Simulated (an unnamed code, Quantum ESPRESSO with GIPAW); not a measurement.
# From a shielding tensor to span, skew and asymmetry: 77Se in MgSe

A GIPAW calculation (PBE, plane-wave PAW, Quantum ESPRESSO with GIPAW in a patched development version; no macroscopic shape term) gives this shielding tensor, in ppm and Cartesian axes, for one Se site of MgSe (atom 1; bound to Mg4; site symmetry 3m):

```
   2110.53        0.00        0.00
      0.00     2110.53        0.00
      0.00        0.00     2132.14
```

The cell is the P6_3mc form of a database entry, atoms relaxed, static and at 0 K.

**Task.** Find the isotropic shielding, the principal values, span and skew, and the reduced anisotropy and asymmetry.

1. The isotropic value is a third of the trace: (2110.53 + 2110.53 + 2132.14) / 3 = 2117.7 ppm.

2. Line positions depend to first order on the symmetric part alone, (σ + σᵀ)/2, which here differs from the tensor by rounding at most. Less the isotropic value it is

```
     -7.20        0.00        0.00
      0.00       -7.20        0.00
      0.00        0.00       14.41
```

3. For this traceless matrix D, let p = tr(D²)/6 = 51.89 and q = det(D)/2 = 373.8. With φ = arccos(q / p^(3/2)) / 3 = 0.00°, the eigenvalues are 2√p cos(φ + 120°·m): 14.4, -7.2 and -7.2. So σ11 = 2110.5, σ22 = 2110.5 and σ33 = 2132.1 ppm.

4. Span Ω = σ33 − σ11 = 21.6 ppm. Skew κ = 3(σ_iso − σ22)/Ω = 1.00.

5. In the Haeberlen order, zz is the value farthest from σ_iso (2132.1), yy the nearest (2110.5). The reduced anisotropy is σ_zz − σ_iso = 14.4 ppm and η = (σ_yy − σ_xx)/(σ_zz − σ_iso) = 0.00. η = 0 and κ = ±1 follow from the axis through the site.

6. From the shielding alone, a static powder pattern of a rigid site is 21.6 ppm wide, with its peak 21.6 ppm from the most shielded edge.

Wall times in the study that this comes from, which may hold more runs than are used here (PBE, MgSe, 4 atoms, k-mesh 7×7×4, cutoff 65 Ry), all on 2 MPI ranks of Arm Neoverse V2, shared host:

| program | run | wall time |
| --- | --- | --- |
| Quantum ESPRESSO's pw.x | SCF | 27 s |
| Quantum ESPRESSO's gipaw.x | NMR shieldings | 9.7 min |

Each time is that of one step. Some steps read the files of earlier runs, which need not all be listed here.

[Banner, clock, file and message-heading lines were taken out of the pw.x and gipaw.x logs.]

[Logs are printed without paths, hosts, clocks, repeated set-up lines and the standing remarks that a program may print on its own settings, such as how far it seeks lower states.]

[Hosts, paths, dates, database ids (printed as entryN), source tags and the programs' standing remarks are cut or masked in the printed files.]

[This study's Quantum ESPRESSO runs used a patched development version (8.0dev).]
